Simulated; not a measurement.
# Zr2AlC (P6_3/mmc) as a conductor: channels at the Fermi level

Is Zr2AlC (P6_3/mmc) a good ballistic conductor along one low-index direction?

Program: an electronic-structure code. Level of theory: plane-wave DFT, LDA, PAW files; ballistic transport by layer matching (Landauer), zero bias. Results are calculated unless marked as measured.

## (1) Starting point

It takes space group P6_3/mmc (No. 194, hexagonal). The conventional cell has a = 3.319 Å, b = 3.319 Å, c = 14.582 Å, α = 90.00°, β = 90.00°, γ = 120.00°. Nearest to Zr lie 3 C at 2.30 Å and 3 Al at 3.06 Å. Nearest to Al lie 6 Zr at 3.06 Å. Nearest to C lie 6 Zr at 2.30 Å. Farther neighbours are not listed.

## (2) Ground state

A single point of the primitive cell comes first: the pressure and the density of states show where the cell and the Fermi level stand.

Input file input.yaml:

```yaml
crystal:
  lattice:
    - [3.319403802, 0.0, 0.0]
    - [-1.659701901, 2.874688018, 0.0]
    - [0.0, 0.0, 14.58195783]
  atoms:
    - { symbol: Zr, position: [0.3333333333, 0.6666666667, 0.08675601] }
    - { symbol: Zr, position: [0.6666666667, 0.3333333333, 0.58675601] }
    - { symbol: Zr, position: [0.6666666667, 0.3333333333, 0.91324399] }
    - { symbol: Zr, position: [0.3333333333, 0.6666666667, 0.41324399] }
    - { symbol: Al, position: [0.3333333333, 0.6666666667, 0.75] }
    - { symbol: Al, position: [0.6666666667, 0.3333333333, 0.25] }
    - { symbol: C, position: [0.0, 0.0, 0.0] }
    - { symbol: C, position: [0.0, 0.0, 0.5] }
hamiltonian:
  xc: lda
scf:
  occupations: { method: fermi_dirac, width: 0.1 }
kpoints:
  mp_grid: { grid: [14, 14, 3] }
output:
  dos: { projected: false, e_range: [-8, 6], de: 0.05 }
  forces: true
  stress: true
```

Started as:

```bash
> dft run input.yaml --threads 2 --pin off --max-ram 4096MiB --backend cpu --events-out ev --progress --plain --runs-dir out
```

Numbers of over 12 decimals in the logs are rounded to 6 here.

Log:

```text
Engine: dft, x86_64-unknown-linux-gnu
Pseudopotentials: kind: paw
Pseudopotential: Zr, paw, valence charge 12, recommended cutoff 420 eV (normal), Zr.paw
Pseudopotential: Al, paw, valence charge 3, recommended cutoff 420 eV (normal), Al.paw
Pseudopotential: C, paw, valence charge 4, recommended cutoff 420 eV (normal), C.paw
Functional definition: SPW92
  exchange = slater_x
  correlation = pw_c
Crystal: 8 atoms, lattice volume = 139.145 Å³
Basis set: ecut = 420 eV, 2785 PW (Γ)
Bands: 39, of which v1, the nominal top of the filled ones, is band 31 counted from 1 (30 counted from 0)
Symmetry: 24 space group operations
Space group: P63/mmc (ITA 194), of the structure as read, at distance tolerance 5.2e-5 Å
k-points: 48 of 588
Non-local potential: Zr, projectors of the file, l = 0: 3, l = 1: 2, l = 2: 2, l = 3: 2
Non-local potential: Al, projectors of the file, l = 0: 2, l = 1: 2, l = 2: 1
Non-local potential: C, projectors of the file, l = 0: 2, l = 1: 2, l = 2: 1
PAW form: soft (Blöchl's): semilocal exchange-correlation on the pseudo side does not see the compensation charge
PAW frozen core: Zr, regenerated for the run's functional, and the local potential with it (the file was generated under x = pbe(κ = 0.804, μ = 0.219515), c = pbe(β = 0.066725))
PAW frozen core: Al, regenerated for the run's functional, and the local potential with it (the file was generated under x = pbe(κ = 0.804, μ = 0.219515), c = pbe(β = 0.066725))
PAW frozen core: C, regenerated for the run's functional, and the local potential with it (the file was generated under x = pbe(κ = 0.804, μ = 0.219515), c = pbe(β = 0.066725))
PAW one-centre angular grid: Zr, 590 points (default); XC on 64 Gauss nodes
PAW one-centre angular grid: Al, 110 points (default); XC on 64 Gauss nodes
PAW one-centre angular grid: C, 110 points (default); XC on 64 Gauss nodes
Initial density: superposition of atomic densities (neutral atoms: chi_scale 0, normalization atom), corrected by the library's trained network
Initial wavefunctions: pseudopotential atomic-orbital guess
Functional: x = slater, c = lda
SCF iter   1: F=—  HF=-17827.189087 eV  |F-HF|=—  |Δ(HF+E_count)|=         —  Δρ=5.52e-3  dr2=3.73e-2  ethr=1.77e-3  ⟨swp⟩=5.9  Hψ=7862  notcnv=0  defer=2
preconditioner: auto → Kerker (q_TF=auto, 2.384 Å⁻¹)  [metal: Δε(μ)=0.014 eV  Ē_g=5.523 eV  σ=0.100 eV  W_gap=0.04  n_scr=40 (ndim 8)  ℏωp=17.2 eV  f_vac=0.000  D(μ)=2.87/eV (n_scr^D=8)]
SCF iter   2: F=—  HF=-17827.182490 eV  |F-HF|=—  |Δ(HF+E_count)|=   6.60e-3  Δρ=3.08e-3  dr2=1.26e-2  ethr=6.02e-5  ⟨swp⟩=1.1  Hψ=2295  notcnv=0
SCF iter   3: F=—  HF=-17827.179336 eV  |F-HF|=—  |Δ(HF+E_count)|=   3.15e-3  Δρ=3.64e-4  dr2=2.94e-4  ethr=2.04e-5  ⟨swp⟩=2.0  Hψ=2441  notcnv=0
SCF iter   4: F=—  HF=-17827.179251 eV  |F-HF|=—  |Δ(HF+E_count)|=   8.59e-5  Δρ=1.92e-4  dr2=6.58e-5  ethr=4.74e-7  ⟨swp⟩=2.0  Hψ=2727  notcnv=0
SCF iter   5: F=—  HF=-17827.179234 eV  |F-HF|=—  |Δ(HF+E_count)|=   1.69e-5  Δρ=4.20e-5  dr2=3.57e-6  ethr=1.06e-7  ⟨swp⟩=2.0  Hψ=2409  notcnv=0
SCF iter   6: F=—  HF=-17827.179233 eV  |F-HF|=—  |Δ(HF+E_count)|=   9.10e-7  Δρ=7.07e-6  dr2=2.10e-7  ethr=5.75e-9  ⟨swp⟩=2.0  Hψ=2921  notcnv=0
SCF iter   7: F=-17827.179233 eV  HF=-17827.179233 eV  |F-HF|=7.01e-9  |Δ(HF+E_count)|=   3.59e-8  Δρ=2.28e-6  dr2=1.04e-8  ethr=1.61e-10  ⟨swp⟩=5.2  Hψ=6400  notcnv=0
SCF 1 converged in 7 iterations: F = -17827.179233 eV  dr2 = 1.04e-8
  greatest PAW one-centre occupation: 0.997 electrons in one spin orbital (limit 2), on the Zr atom at site 3 (counted from 0), in its partial waves of l = 0
SCF converged after 7 iterations
Free energy (F): -17827.179233 eV
Harris-Foulkes:  -17827.179233 eV  (|F-HF|=7.01e-9)
Internal energy: -17827.078515 eV  (E = F + TS)
E sigma→0 (E₀):  -17827.128874 eV
Entropy (-TS):   -0.100718 eV (-12.590 meV/atom)
Fermi energy:    11.364679 eV
--- Per-component energies (eV) ---
  E_band       = -411.241154
  E_kinetic    = 1555.913949
  E_local      = -4281.791906  (includes V_loc(G=0)·N_el)
  E_nonlocal   = 409.296734
  E_hartree    = 1600.681081
  E_xc         = -817.569628
  E_vxc        = -941.727351  (∫ρ·V_xc dr)
  E_paw        = -12464.341817  (= ΣΔE_a)
  E_vpaw       = -354.290539  (= ΣTr[D̂ρ^β])
  E_aug_tail   = 0.000099  (compensation charges beyond the density's cutoff)
  E_ewald      = -3830.985729
  E_core_change = 1.718702  (= ΣΔE_core)
  E_smearing   = -0.100718  (= −TS)
  E_closure    = -0.000000  (closes the sum)
  Σ components = -17827.179233   (vs F -17827.179233, Δ=0.00e0)
--- Forces (eV/Å), atoms counted from 1 ---
  atom   1  Zr     0.00000000     0.00000000    -0.42052472
  atom   2  Zr    -0.00000000    -0.00000000    -0.42052472
  atom   3  Zr    -0.00000000    -0.00000000     0.42052472
  atom   4  Zr     0.00000000     0.00000000     0.42052472
  atom   5  Al    -0.00000000     0.00000000     0.00000000
  atom   6  Al    -0.00000000    -0.00000000     0.00000000
  atom   7  C      0.00000000    -0.00000000    -0.00000000
  atom   8  C      0.00000000    -0.00000000     0.00000000
  max |Σ_I F_I| component: 1.11e-16 eV/Å
--- Stress (GPa, compression-positive) ---
       -6.301353       0.000000       0.000000
       -0.000000      -6.301353       0.000000
        0.000000       0.000000      -6.359271
  P = ⅓ Tr σ = -6.3207 GPa (-63.207 kbar)
--- Band table (eV; the first three rows and the last of 48) ---
  k-point 0: bands = [... 27 lower, 10.4864, 11.6811, 12.2627, 12.5677, 12.5677, 12.6058, 12.6058, 13.9210, ... 4 higher]
  k-point 1: bands = [... 27 lower, 10.2274, 11.8802, 12.1554, 12.5770, 12.5770, 12.5961, 12.5961, 13.9566, ... 4 higher]
  k-point 2: bands = [... 27 lower, 10.4481, 11.7061, 12.2958, 12.3252, 12.3894, 12.6583, 12.7021, 13.4785, ... 4 higher]
  k-point 47: bands = [... 27 lower, 9.9664, 10.4340, 10.5155, 10.8350, 10.8967, 11.5928, 12.1420, 13.1564, ... 4 higher]
```

Wall time 2.7 s (2 threads of AMD EPYC 9R45, shared host); peak memory 0.58 GiB; 5.2 s of CPU time.

Reading the cycles: dr2 is the Hartree energy of the density residual (eV), the measure of convergence; HF is the Harris–Foulkes estimate of the energy, which meets the free energy F at convergence.

Numbers from this step:

```
free energy             : -17827.1792 eV
energy at zero smearing : -17827.1289 eV
Fermi energy            : 11.36 eV
pressure                : -6.321 GPa
```

The density of states has structure finer than the step of the table below, so its rows give means over 0.25 eV, whole bins alone (the curve runs from -8 to 1.95 eV). Peaks (eV: height): -3.400: 9.71, -2.300: 22.0, -0.850: 9.05, -0.450: 10.9, 0.850: 4.55.

Cut short of the highest computed levels, where the bands run out. The density of states by energy, zero at the Fermi level; means over each step:

energy (eV), density of states (states/eV a cell) and a bar:
```
    -7.25        0.0 
    -7.00        0.0 
    -6.75        0.3 #
    -6.50        0.9 ##
    -6.25        1.1 ###
    -6.00        1.1 ###
    -5.75        1.1 ###
    -5.50        1.1 ###
    -5.25        1.1 ###
    -5.00        1.2 ###
    -4.75        1.5 ####
    -4.50        2.1 ######
    -4.25        2.6 #######
    -4.00        3.4 #########
    -3.75        4.9 #############
    -3.50        6.4 #################
    -3.25        4.1 ###########
    -3.00        3.7 ##########
    -2.75        6.2 #################
    -2.50       11.1 ##############################
    -2.25        9.9 ###########################
    -2.00        0.4 #
    -1.75        1.2 ###
    -1.50        2.8 ########
    -1.25        6.5 ##################
    -1.00        8.2 ######################
    -0.75        6.9 ###################
    -0.50        8.3 ######################
    -0.25        4.6 ############
     0.00        2.5 #######
     0.25        2.8 ########
     0.50        2.8 #######
     0.75        2.7 #######
     1.00        3.2 #########
     1.25        2.9 ########
     1.50        3.8 ##########
     1.75        3.9 ###########
```

The pressure of -6.3 GPa shows that this functional would shrink the cell, by an amount that the stiffness sets; the lattice is kept as given.

## (3) Current along the normal of (001)

The cell is set up so that its first two vectors span the (001) plane. A perfect crystal passes every channel, so the count of right-moving states at the Fermi level is the result. The mesh across the current, 26×26, is finer than the density's, because channels open and close sharply across the zone. Energies from -0.27 to 0.27 eV in steps of 0.036 eV cover the slope of the Fermi function at 300 K, so the program can form a conductance.

System of this step: Zr2AlC. Symmetry: P6_3/mmc, No. 194, hexagonal system. The conventional cell has a = 3.319 Å, b = 3.319 Å, c = 14.582 Å, α = 90.00°, β = 90.00°, γ = 120.00°. Nearest to C lie 6 Zr at 2.30 Å. Nearest to Zr lie 3 C at 2.30 Å and 3 Al at 3.06 Å. Nearest to Al lie 6 Zr at 3.06 Å. built on the (0 0 1) plane. Farther neighbours are not listed.

Input file input.yaml:

```yaml
crystal:
  lattice:
    - [3.319403802, 0.0, 0.0]
    - [-1.659701901, 2.874688018, 0.0]
    - [0.0, 0.0, 14.58195783]
  atoms:
    - { symbol: C, position: [0.0, 0.0, 0.0] }
    - { symbol: Zr, position: [0.6666666667, 0.3333333333, 0.08675601] }
    - { symbol: Al, position: [0.3333333333, 0.6666666667, 0.25] }
    - { symbol: Zr, position: [0.6666666667, 0.3333333333, 0.41324399] }
    - { symbol: C, position: [0.0, 0.0, 0.5] }
    - { symbol: Zr, position: [0.3333333333, 0.6666666667, 0.58675601] }
    - { symbol: Al, position: [0.6666666667, 0.3333333333, 0.75] }
    - { symbol: Zr, position: [0.3333333333, 0.6666666667, 0.91324399] }
hamiltonian:
  xc: lda
scf:
  occupations: { method: fermi_dirac, width: 0.1 }
kpoints:
  mp_grid: { grid: [14, 14, 3] }
output:
  transmission:
    leads: [[0, 0]]
    kmesh: [26, 26]
    e_range: [-0.27, 0.27]
    de: 0.036
```

Log:

```text
[...]
Crystal: 8 atoms, lattice volume = 139.145 Å³
Basis set: ecut = 420 eV, 2785 PW (Γ)
Bands: 39, of which v1, the nominal top of the filled ones, is band 31 counted from 1 (30 counted from 0)
Symmetry: 24 space group operations
[...]
k-points: 48 of 588
[...]
SCF iter   1: F=—  HF=-17827.189137 eV  |F-HF|=—  |Δ(HF+E_count)|=         —  Δρ=5.53e-3  dr2=3.74e-2  ethr=1.77e-3  ⟨swp⟩=6.0  Hψ=7858  notcnv=0  defer=2
[...]
SCF iter   7: F=-17827.179233 eV  HF=-17827.179233 eV  |F-HF|=8.41e-9  |Δ(HF+E_count)|=   3.72e-8  Δρ=2.38e-6  dr2=1.20e-8  ethr=1.61e-10  ⟨swp⟩=3.2  Hψ=3996  notcnv=0
SCF 1 converged in 7 iterations: F = -17827.179233 eV  dr2 = 1.20e-8
[...]
transmission: 154 of 1540 steps passed
transmission: 308 of 1540 steps passed
[...]
transmission: 1540 of 1540 steps passed
SCF converged after 7 iterations
Free energy (F): -17827.179233 eV
[...]
Internal energy: -17827.078515 eV  (E = F + TS)
E sigma→0 (E₀):  -17827.128874 eV
Entropy (-TS):   -0.100718 eV (-12.590 meV/atom)
Fermi energy:    11.364679 eV
[...]
--- Band table (eV; the first three rows and the last of 48) ---
  k-point 0: bands = [... 27 lower, 10.4864, 11.6811, 12.2627, 12.5677, 12.5677, 12.6058, 12.6058, 13.9210, ... 4 higher]
  k-point 1: bands = [... 27 lower, 10.2274, 11.8802, 12.1554, 12.5770, 12.5770, 12.5961, 12.5961, 13.9566, ... 4 higher]
  k-point 2: bands = [... 27 lower, 10.4481, 11.7061, 12.2958, 12.3252, 12.3894, 12.6583, 12.7021, 13.4785, ... 4 higher]
  k-point 47: bands = [... 27 lower, 9.9664, 10.4340, 10.5155, 10.8350, 10.8967, 11.5928, 12.1420, 13.1564, ... 4 higher]
--- Transmission ---
  basis      : 85 plane waves across, 22 finite elements along
  points     : 70, standing for a mesh of 26 x 26
  filling    : by the input's occupations and mesh, since the crystals that have channels conduct as metals do. If one of these is a semiconductor, that mesh has misplaced its level
  energies   : 16 from -0.270000 to 0.270000 eV about the Fermi level, 0.036000 eV apart; the leads are filled to 0.000000 eV, and channels, transmission and decay are at 0.018000 eV
  crystal 0  : Al2Zr4C2, at the sites [0, 0], period 14.5820 Å: whole cells are its period
    offset         : up to 0.0000 Å between an atom of the period and one for which it stands
    filled         : 24.8 meV over the level at which it is neutral
    channels       : 1.952663e-1 a spin
    conductance    : 1.6922e14 S/m² at 300 K; may be off by some 0.0 % by where its bands' edges are placed, 21.6 % from the k-mesh, 2.4 % from the distance to neutral
    slowest decay  : 0.0141 /Å at (0.3077, 0.2308)
```

Elapsed: 95 s, on 2 threads; peak memory 0.57 GiB.

Numbers from this step:

* cell area: 9.542 Å²
* ballistic conductance of the lead: 1.69e14 S/m²
* estimated errors of the lead's conductance: 0, 21.6, 2.4 % (band edges, k-mesh, distance from neutral)
* lead conductance per cell: 0.2084 G₀

Per spin. The open channels, zone mean, lead by energy, zero at the Fermi level:

```tsv
energy (eV)	open channels, zone mean, lead
-0.270	0.399
-0.234	0.302
-0.198	0.266
-0.162	0.213
-0.126	0.204
-0.090	0.195
-0.054	0.195
-0.018	0.186
0.018	0.195
0.054	0.240
0.090	0.204
0.126	0.231
0.162	0.186
0.198	0.222
0.234	0.275
0.270	0.266
```

Open channels over k1 and k2. At -0.0180 eV from the Fermi level (the log's summary may quote the solved energy on the other side of it).

Values, 12 rows by 16 columns, each cell a mean:
```
0.00 0.00 0.00 0.00 0.66 0.37 0.01 0.00 0.00 0.00 0.00 0.02 0.68 0.33 0.06 0.00
0.00 0.00 0.00 0.05 0.34 0.59 0.06 0.09 0.00 0.00 0.00 0.12 0.81 1.00 0.80 0.06
0.09 0.23 0.11 0.38 0.09 0.11 0.23 0.28 0.18 0.11 0.12 0.23 0.60 0.77 0.91 0.58
0.09 0.70 0.67 0.00 0.22 0.36 0.23 0.09 0.28 0.19 0.12 1.04 0.31 0.00 0.14 0.00
0.00 0.02 0.07 0.00 0.62 0.00 0.00 0.00 0.00 0.17 0.42 0.08 0.05 0.00 0.00 0.00
0.00 0.00 0.00 0.28 0.08 0.25 0.00 0.00 0.00 0.00 0.04 0.29 0.28 0.00 0.00 0.00
0.00 0.00 0.00 0.14 0.14 0.21 0.12 0.00 0.00 0.00 0.00 0.17 0.20 0.25 0.00 0.00
0.00 0.00 0.00 0.00 0.40 0.17 0.34 0.18 0.09 0.00 0.00 0.36 0.26 0.00 0.51 0.06
0.09 0.30 0.44 0.23 0.63 0.79 0.07 0.14 0.19 0.36 0.46 0.22 0.02 0.12 0.84 0.58
0.09 0.63 1.00 1.00 0.31 0.00 0.00 0.14 0.18 0.11 0.00 0.00 0.30 0.12 0.00 0.00
0.00 0.09 0.62 0.97 0.59 0.00 0.00 0.00 0.00 0.00 0.25 1.10 0.26 0.00 0.00 0.00
0.00 0.00 0.00 0.21 0.17 0.00 0.00 0.00 0.00 0.00 0.00 0.21 0.17 0.00 0.00 0.00
```
Columns: k1 (b1) from -0.5 to 0.462; rows upwards: k2 (b2) from -0.5 to 0.462.

K parallel (0, 0); listed up to 1.236 Å⁻¹. Table of Im kz of the slowest decaying states by energy, zero at the Fermi level:

```tsv
energy (eV)	decay 1 (Å⁻¹)	decay 2 (Å⁻¹)	decay 3 (Å⁻¹)	decay 4 (Å⁻¹)
-0.270	0.140	0.747	0.837	0.898
-0.234	0.140	0.745	0.830	0.892
-0.198	0.139	0.742	0.824	0.887
-0.162	0.138	0.740	0.817	0.882
-0.126	0.137	0.737	0.811	0.876
-0.090	0.135	0.735	0.804	0.871
-0.054	0.132	0.732	0.797	0.866
-0.018	0.129	0.729	0.790	0.860
0.018	0.125	0.726	0.783	0.855
0.054	0.120	0.723	0.776	0.850
0.090	0.114	0.720	0.769	0.844
0.126	0.107	0.717	0.761	0.839
0.162	0.0991	0.714	0.754	0.833
0.198	0.0889	0.710	0.746	0.828
0.234	0.0760	0.706	0.739	0.822
0.270	0.0584	0.703	0.731	0.817
```

The program's largest error estimate for it is 22 %, from the k-mesh.

By hand: G/A = G0 N/A = 7.748×10⁻⁵ S × 0.2084 / 9.542×10⁻²⁰ m² = 0.169×10¹⁵ S/m², with N the thermal mean of the channels per spin.

[end of part 1 of 2]

[Logs are printed without paths, hosts, clocks, repeated set-up lines and the standing remarks that a program may print on its own settings, such as how far it seeks lower states.]

[Hosts, paths, dates, database ids (printed as entryN), source tags and the programs' standing remarks are cut or masked in the printed files.]
